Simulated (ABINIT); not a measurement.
# SiC (Moissanite): one start, several treatments of the self-energy, part 2 of 3

How much does the gap of SiC (Moissanite) depend on the approximation to the self-energy?

ABINIT 10.8.3.22 (patched build); LDA and many-body steps on it, plane waves. Known limits of the many-body steps: not at the basis limit; coarse k mesh.

So far. Step 5 (G0W0, Hybertsen-Louie plasmon pole): Against G0W0 in ABINIT (3×3×2 mesh, 65 bands, screening to 152.4 eV, Godby-Needs plasmon pole), the gap moves by −0.011 eV. Step 6 (G0W0, von der Linden-Horsch plasmon pole): Against G0W0 in ABINIT (3×3×2 mesh, 65 bands, screening to 152.4 eV, Godby-Needs plasmon pole), the gap moves by −0.062 eV.

**7. G0W0, Engel-Farid plasmon pole**

Level of this step: G0W0 on LDA, plane waves, norm-conserving pseudopotentials (ABINIT).

Contents of run.abi:

```
acell 3*1.0 Angstrom
rprim 
  3.075999999976 0.000000000005 0.000000000000
  -1.537999999993 2.663894142018 0.000000000000
  0.000000000000 0.000000000000 5.048000000000
ntypat 2
znucl 14 6
natom 4
typat 1 1 2 2
xred 
  0.333333333333 0.666666666667 0.000000000000
  0.666666666667 0.333333333333 0.500000000000
  0.333333333333 0.666666666667 0.385000000000
  0.666666666667 0.333333333333 0.885000000000
pp_dirpath "pseudos"
pseudos "Si.upf, C.upf"
ecut 37
ngkpt 3 3 2
nshiftk 1
shiftk 0 0 0
kptopt 1
chksymbreak 0
istwfk *1
occopt 1
irdwfk 1
optdriver 4
nband 65
gwcalctyp 0
ecutsigx 37
symsigma 1
nkptgw 3
kptgw 
  0.0000000000 0.0000000000 0.0000000000
  0.3333333333 0.3333333333 0.0000000000
  0.3333333333 0.0000000000 0.0000000000
bdgw 
  6 10
  7 10
  7 10
ecuteps 5.6
irdscr 1
ppmodel 4
indata_prefix "in"
outdata_prefix "out"
tmpdata_prefix "tmp"
```

Run with:

```sh
> abinit run.abi > log
```

The program printed:

```text
.Version 10.8.3.22 of ABINIT. v10.8.2 released Aug 2026.

 Symmetries : space group P6_3 m c (#186); Bravais hP (primitive hexag.)
[... echo of the input left out ...]
== DATASET  1 ==================================================================
-   mpi_nproc: 1, omp_nthreads: -1 (-1 if OMP is not activated)

--- !DatasetInfo
iteration_state: {dtset: 1, }
dimensions: {natom: 4, nkpt: 6, mband: 65, nsppol: 1, nspinor: 1, nspden: 1, mpw: 3018, }
cutoff_energies: {ecut:  37.0, pawecutdg:  -1.0, }
[...]
Band     E0 <VxcDFT>   SigX SigC(E0)      Z dSigC/dE  Sig(E)    E-E0       E
[...]
9  10.514 -10.835  -5.676  -4.437   0.829  -0.206 -10.237   0.598  11.112
       10  12.172 -11.492  -6.132  -4.466   0.824  -0.214 -10.755   0.737  12.909

== END DATASET(S) ==============================================================
================================================================================

 -outvars: echo values of variables after computation  --------
           etotal      0.0000000000E+00
            nband          65
             nkpt           6
          spgroup         186
 [... the other variables as echoed above ...]

 Calculation completed.
```

It took 4.5 s on 1 MPI rank of Arm Neoverse V2, shared host; peak memory 0.18 GiB.

This step gave:

```yaml
g0w0_gap_on_the_points_computed: 2.868 eV
starting_gap_on_the_mesh: 2.222 eV
k_of_the_valence_top: 0, 0, 0
k_of_the_conduction_bottom: 0.3333, 0.3333, 0
least_direct_g0w0_gap_on_the_computed_points: 5.293 eV
```

Against G0W0 in ABINIT (3×3×2 mesh, 65 bands, screening to 152.4 eV, Godby-Needs plasmon pole), the gap moves by +0.036 eV.

**8. One-shot SEX**

This step: one-shot SEX on LDA, plane waves, norm-conserving pseudopotentials.

Edit run.abi of step 7 so:

```diff
@@ -27,3 +27,3 @@
 nband 65
-gwcalctyp 0
+gwcalctyp 6
 ecutsigx 37
@@ -41,3 +41,2 @@
 irdscr 1
-ppmodel 4
 indata_prefix "in"
```

Run with:

```sh
> abinit run.abi > log
```

The program printed:

```text
.Version 10.8.3.22 of ABINIT. v10.8.2 released Aug 2026.

 Symmetries : space group P6_3 m c (#186); Bravais hP (primitive hexag.)
[... echo of the input left out ...]
== DATASET  1 ==================================================================
-   mpi_nproc: 1, omp_nthreads: -1 (-1 if OMP is not activated)

--- !DatasetInfo
iteration_state: {dtset: 1, }
dimensions: {natom: 4, nkpt: 6, mband: 65, nsppol: 1, nspinor: 1, nspden: 1, mpw: 3018, }
cutoff_energies: {ecut:  37.0, pawecutdg:  -1.0, }
[...]
Band     E0 <VxcDFT>   SigX SigC(E0)      Z dSigC/dE  Sig(E)    E-E0       E
[...]
9  10.514 -10.835  -5.676   2.909   1.000   0.000  -2.768   8.068  18.581
       10  12.172 -11.492  -6.132   3.155   1.000   0.000  -2.977   8.515  20.687

== END DATASET(S) ==============================================================
================================================================================

 -outvars: echo values of variables after computation  --------
           etotal      0.0000000000E+00
            nband          65
             nkpt           6
          spgroup         186
 [... the other variables as echoed above ...]

 Calculation completed.
```

It took 2 s on 1 MPI rank; peak memory 0.13 GiB.

Numbers from this step:

* quasiparticle gap on the points computed: 0.9720 eV
* starting gap on the mesh: 2.222 eV
* k of the valence top: 0, 0, 0
* k of the conduction bottom: 0.3333, 0.3333, 0
* least direct quasiparticle gap on the computed points: 4.083 eV

Against G0W0 in ABINIT (3×3×2 mesh, 65 bands, screening to 152.4 eV, Godby-Needs plasmon pole), the gap moves by −1.860 eV.

**9. One-shot COHSEX**

This step: one-shot COHSEX on LDA, plane waves, norm-conserving pseudopotentials.

Edit run.abi of step 8 so:

```diff
@@ -27,3 +27,3 @@
 nband 65
-gwcalctyp 6
+gwcalctyp 7
 ecutsigx 37
```

Run with:

```sh
> abinit run.abi > log
```

The program printed:

```text
.Version 10.8.3.22 of ABINIT. v10.8.2 released Aug 2026.

 Symmetries : space group P6_3 m c (#186); Bravais hP (primitive hexag.)
[... echo of the input left out ...]
== DATASET  1 ==================================================================
-   mpi_nproc: 1, omp_nthreads: -1 (-1 if OMP is not activated)

--- !DatasetInfo
iteration_state: {dtset: 1, }
dimensions: {natom: 4, nkpt: 6, mband: 65, nsppol: 1, nspinor: 1, nspden: 1, mpw: 3018, }
cutoff_energies: {ecut:  37.0, pawecutdg:  -1.0, }
[...]
Band     E0 <VxcDFT>   SigX SigC(E0)      Z dSigC/dE  Sig(E)    E-E0       E
[...]
9  10.514 -10.835  -5.676  -6.121   1.000   0.000 -11.797  -0.962   9.552
       10  12.172 -11.492  -6.132  -6.291   1.000   0.000 -12.423  -0.931  11.241

== END DATASET(S) ==============================================================
================================================================================

 -outvars: echo values of variables after computation  --------
           etotal      0.0000000000E+00
            nband          65
             nkpt           6
          spgroup         186
 [... the other variables as echoed above ...]

 Calculation completed.
```

Wall time 2.1 s (1 MPI rank); peak memory 0.13 GiB.

This step gave:

* quasiparticle gap on the points computed: 3.854 eV
* starting gap on the mesh: 2.222 eV
* k of the valence top: 0, 0, 0
* k of the conduction bottom: 0.3333, 0.3333, 0
* least direct quasiparticle gap on the computed points: 6.228 eV

Against G0W0 in ABINIT (3×3×2 mesh, 65 bands, screening to 152.4 eV, Godby-Needs plasmon pole), the gap moves by +1.022 eV.

**10. One-shot Hartree-Fock**

This step: one-shot Hartree-Fock on LDA, plane waves, norm-conserving pseudopotentials.

Edit run.abi of step 9 so:

```diff
@@ -26,4 +26,4 @@
 optdriver 4
-nband 65
-gwcalctyp 7
+nband 12
+gwcalctyp 5
 ecutsigx 37
@@ -39,4 +39,4 @@
   7 10
-ecuteps 5.6
-irdscr 1
+ixc_sigma 40
+fftgw 31
 indata_prefix "in"
```

Run with:

```sh
> abinit run.abi > log
```

The program printed:

```text
.Version 10.8.3.22 of ABINIT. v10.8.2 released Aug 2026.

 Symmetries : space group P6_3 m c (#186); Bravais hP (primitive hexag.)
[... echo of the input left out ...]
== DATASET  1 ==================================================================
-   mpi_nproc: 1, omp_nthreads: -1 (-1 if OMP is not activated)

--- !DatasetInfo
iteration_state: {dtset: 1, }
dimensions: {natom: 4, nkpt: 6, mband: 12, nsppol: 1, nspinor: 1, nspden: 1, mpw: 3018, }
cutoff_energies: {ecut:  37.0, pawecutdg:  -1.0, }
[...]
Band     E0 <VxcDFT>   SigX SigC(E0)      Z dSigC/dE  Sig(E)    E-E0       E
[...]
9  10.514 -10.835  -5.676   0.000   1.000   0.000  -5.676   5.159  15.672
       10  12.172 -11.492  -6.132   0.000   1.000   0.000  -6.132   5.360  17.533

== END DATASET(S) ==============================================================
================================================================================

 -outvars: echo values of variables after computation  --------
           etotal      0.0000000000E+00
            nband          12
             nkpt           6
          spgroup         186
 [... the other variables as echoed above ...]

 Calculation completed.
```

It took 1.9 s on 1 MPI rank; peak memory 0.1 GiB.

Numbers from this step:

```yaml
quasiparticle_gap_on_the_points_computed: 9.143 eV
starting_gap_on_the_mesh: 2.222 eV
k_of_the_valence_top: 0, 0, 0
k_of_the_conduction_bottom: 0.3333, 0.3333, 0
least_direct_quasiparticle_gap_on_the_computed_points: 12.36 eV
```

Against G0W0 in ABINIT (3×3×2 mesh, 65 bands, screening to 152.4 eV, Godby-Needs plasmon pole), the gap moves by +6.311 eV.

**11. Screening, 3×3×2 mesh, 65 bands, screening to 152.4 eV**

This step: RPA screening on LDA, plane waves, norm-conserving pseudopotentials.

Edit run.abi of step 10 so:

```diff
@@ -25,18 +25,14 @@
 irdwfk 1
-optdriver 4
-nband 12
-gwcalctyp 5
-ecutsigx 37
-symsigma 1
-nkptgw 3
-kptgw 
-  0.0000000000 0.0000000000 0.0000000000
-  0.3333333333 0.3333333333 0.0000000000
-  0.3333333333 0.0000000000 0.0000000000
-bdgw 
-  6 10
-  7 10
-  7 10
-ixc_sigma 40
-fftgw 31
+optdriver 3
+nband 65
+ecuteps 5.6
+inclvkb 2
+awtr 1
+symchi 1
+gwcalctyp 2
+nfreqre 16
+freqremax 40 eV
+nfreqim 8
+spmeth 1
+nomegasf 120
 indata_prefix "in"
```

Run with:

```sh
> abinit run.abi > log
```

The program printed:

```text
.Version 10.8.3.22 of ABINIT. v10.8.2 released Aug 2026.

 Symmetries : space group P6_3 m c (#186); Bravais hP (primitive hexag.)
[... echo of the input left out ...]
== DATASET  1 ==================================================================
-   mpi_nproc: 1, omp_nthreads: -1 (-1 if OMP is not activated)

--- !DatasetInfo
iteration_state: {dtset: 1, }
dimensions: {natom: 4, nkpt: 6, mband: 65, nsppol: 1, nspinor: 1, nspden: 1, mpw: 3018, }
cutoff_energies: {ecut:  37.0, pawecutdg:  -1.0, }
electrons: {nelect:   1.60000000E+01, charge:   0.00000000E+00, occopt:   1.00000000E+00, tsmear:   1.00000000E-02, }

 SCREENING: Calculation of the susceptibility and dielectric matrices

 Based on a program developped by R.W. Godby, V. Olevano, G. Onida, and L. Reining.
 Incorporated in ABINIT by V. Olevano, G.-M. Rignanese, and M. Torrent.
.Using double precision arithmetic ; gwpc =  8

[... cell and pseudopotentials left out ...]
--------------------------------------------------------------------------------

 ==== K-mesh for the wavefunctions ====
 Number of points in the irreducible wedge :     6
[... list of points left out ...]
 Together with 12 symmetry operations and time-reversal symmetry
 yields    18 points in the full Brillouin Zone.

 ==== Q-mesh for the screening function ====
 Number of points in the irreducible wedge :     6
[... list of points left out ...]
 Together with 12 symmetry operations and time-reversal symmetry
 yields    18 points in the full Brillouin Zone.

 setmesh: FFT mesh size selected  =    20x   20x   40
          total number of points  =        16000

 vcoul_init : cutoff-mode = AUXILIARY_FUNCTION
 q-points for optical limit:   1
     1)      0.000010    0.000020    0.000030

- screening: taking advantage of time-reversal symmetry
- Maximum band index for partially occupied states nbvw = 8
- Remaining bands to be divided among processors   nbcw = 57
- Number of bands treated by each node ~57

 Number of electrons calculated from density =   16.0000; Expected =   16.0000
 average of density, n =  0.057319
 r_s =    1.6089
 omega_plasma =   23.0944 [eV]

 calculating chi0 at frequencies [eV] :
  1    0.000000E+00    0.000000E+00
  2    2.666667E+00    0.000000E+00
  3    5.333333E+00    0.000000E+00
[...]
23    0.000000E+00    5.881732E+01
 24    0.000000E+00    8.281543E+01

--------------------------------------------------------------------------------
  q-point number  1        q = ( 0.000000, 0.000000, 0.000000) [r.l.u.]
--------------------------------------------------------------------------------
[... chi0 elements left out ...]
  [... further frequencies ...]

 No. of calculated frequencies >  15, stop printing
 For q-point:  0.000010 0.000020 0.000030
  dielectric constant =   8.8238
  dielectric constant without local fields =   9.6610

  Average fulfillment of the sum rule on Im[epsilon] for q-point    1 :     72.97  [%]
[... wings left out ...]
  q-point number  2        q = ( 0.333333, 0.000000, 0.000000) [r.l.u.]
--------------------------------------------------------------------------------
[... chi0 elements left out ...]
  [... further frequencies ...]

 No. of calculated frequencies >  15, stop printing
  Average fulfillment of the sum rule on Im[epsilon] for q-point    2 :     79.06  [%]

 [... 4 further q-points ...]
```

Run time: 12 s. Hardware: 1 MPI rank; peak memory 0.23 GiB.

Numbers from this step:

- ε∞ with local fields, on this mesh, along the program's q direction: 8.824
- the same without local fields: 9.661
- plasma frequency: 23.09 eV
- plane waves in the screening matrix: 161

**12. G0W0, contour deformation**

This step: G0W0 on LDA, plane waves, norm-conserving pseudopotentials.

Edit run.abi of step 11 so:

```diff
@@ -25,14 +25,18 @@
 irdwfk 1
-optdriver 3
+optdriver 4
 nband 65
+gwcalctyp 2
+ecutsigx 37
+symsigma 1
+nkptgw 3
+kptgw 
+  0.0000000000 0.0000000000 0.0000000000
+  0.3333333333 0.3333333333 0.0000000000
+  0.3333333333 0.0000000000 0.0000000000
+bdgw 
+  6 10
+  7 10
+  7 10
 ecuteps 5.6
-inclvkb 2
-awtr 1
-symchi 1
-gwcalctyp 2
-nfreqre 16
-freqremax 40 eV
-nfreqim 8
-spmeth 1
-nomegasf 120
+irdscr 1
 indata_prefix "in"
```

Run with:

```sh
> abinit run.abi > log
```

The program printed:

```text
.Version 10.8.3.22 of ABINIT. v10.8.2 released Aug 2026.

 Symmetries : space group P6_3 m c (#186); Bravais hP (primitive hexag.)
[... echo of the input left out ...]
== DATASET  1 ==================================================================
-   mpi_nproc: 1, omp_nthreads: -1 (-1 if OMP is not activated)

--- !DatasetInfo
iteration_state: {dtset: 1, }
dimensions: {natom: 4, nkpt: 6, mband: 65, nsppol: 1, nspinor: 1, nspden: 1, mpw: 3018, }
cutoff_energies: {ecut:  37.0, pawecutdg:  -1.0, }
[...]
Band     E0 <VxcDFT>   SigX SigC(E0)      Z dSigC/dE  Sig(E)    E-E0       E
[...]
10  12.172 -11.492  -6.132  -4.332   0.809  -0.236 -10.660   0.832  13.004
       10   0.000   0.000   0.000   0.000   0.000   0.000   0.000   0.000   0.000

== END DATASET(S) ==============================================================
================================================================================

 -outvars: echo values of variables after computation  --------
           etotal      0.0000000000E+00
            nband          65
             nkpt           6
          spgroup         186
 [... the other variables as echoed above ...]

 Calculation completed.
```

Wall time 6.2 s (1 MPI rank); peak memory 0.24 GiB.

Numbers from this step:

| Property | Result |
| --- | --- |
| G0W0 gap on the points computed | 2.879 eV |
| starting gap on the mesh | 2.222 eV |
| k of the valence top | 0, 0, 0 |
| k of the conduction bottom | 0.3333, 0.3333, 0 |
| least direct G0W0 gap on the computed points | 5.277 eV |

Against G0W0 in ABINIT (3×3×2 mesh, 65 bands, screening to 152.4 eV, Godby-Needs plasmon pole), the gap moves by +0.047 eV.

(Continued in part 3 of 3.)

[Paths, hosts, dates, memory and timing lines, banners, echoed tables and standing remarks are left out of the program output.]

[Logs are printed without paths, hosts, clocks, repeated set-up lines and the standing remarks that a program may print on its own settings, such as how far it seeks lower states.]

[Runs of the session that timed out or met a known fault of the program may be left out.]

[Hosts, paths, dates, database ids (printed as entryN), source tags and the programs' standing remarks are cut or masked in the printed files.]

[G0W0 gaps are taken among the corrected bands and points alone; a level outside them can change the order at an edge.]

[Where the unnamed code stands beside ABINIT at settings called matched, ABINIT's density can come from a denser mesh and the files from another edition; pairs whose starting gaps differed by over 0.03 eV were left out, so agreement reads better than it is.]
